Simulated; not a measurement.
Related calculations, starting from CsPbBr3 (Pm-3m).

```xyz
5
Lattice="5.8700 0.0000 0.0000 0.0000 5.8700 0.0000 0.0000 0.0000 5.8700" Properties=species:S:1:pos:R:3 pbc="T T T"
Cs    0.0000    0.0000    0.0000
Pb    2.9350    2.9350    2.9350
Br    0.0000    2.9350    2.9350
Br    2.9350    0.0000    2.9350
Br    2.9350    2.9350    0.0000
```

The cell and positions come from the Crystallography Open Database and are kept as given unless a step says otherwise. Spin-orbit coupling is left out unless a run names it.

G0W0 on PBE, 4×4×4 mesh, hard PAW files, bands and screening cutoff raised together. Program: an electronic-structure code.

| run | 1000 / bands | G0W0 gap (eV) |
| --- | --- | --- |
| 2670 bands, 320 eV | 0.3745 | 2.687 |
| 970 bands, 160 eV | 1.031 | 2.563 |
| 500 bands, 100 eV | 2 | 2.431 |

Q: Fit the values against 1000 / bands by a straight line and predict the withheld run, 1643 bands, 230 eV (1000 / bands = 0.6086). How good is the prediction?

Least squares: the means are x = 1.135 and y = 2.560 eV; Σ(x − x̄)(y − ȳ) = -0.208 and Σ(x − x̄)² = 1.337, so the slope is -0.1555.

G0W0: 2.737 −0.1555 x eV, with an r.m.s. residual of 0.010 eV. It predicts 2.642 eV; the run gave 2.644 eV, a miss of +0.002 eV, 1 % of the range of the series. The prediction is good.

The intercept estimates the gap at the basis limit on this mesh; the two highest rungs alone give 2.755 eV.

Limits: not at the basis limit; no spin-orbit coupling.

Wall times in the study that this comes from, which may hold more runs than are used here (G0W0, PBE, CsPbBr3, 5 atoms, k-mesh 4×4×4, cutoff 680 eV, contour deformation), all on 1 × NVIDIA H100 80GB HBM3 (shared by up to 3 runs) with 4 threads of AMD EPYC 7R13 (Zen 3), shared host:

| empty bands | screening cutoff | wall time |
| --- | --- | --- |
| 459 | 100 eV | 19 s |
| 929 | 160 eV | 34 s |
| 1602 | 230 eV | 74 s |
| 2629 | 320 eV | 19 min |

[Paths, hosts, dates, memory and timing lines, banners, echoed tables and standing remarks are left out of the program output.]

[Logs are printed without paths, hosts, clocks, repeated set-up lines and the standing remarks that a program may print on its own settings, such as how far it seeks lower states.]

[Runs of the session that timed out or met a known fault of the program may be left out.]

[Cells called generated may have been cut or substituted from an entry of the Crystallography Open Database or the Materials Project.]

[Hosts, paths, dates, database ids (printed as entryN), source tags and the programs' standing remarks are cut or masked in the printed files.]
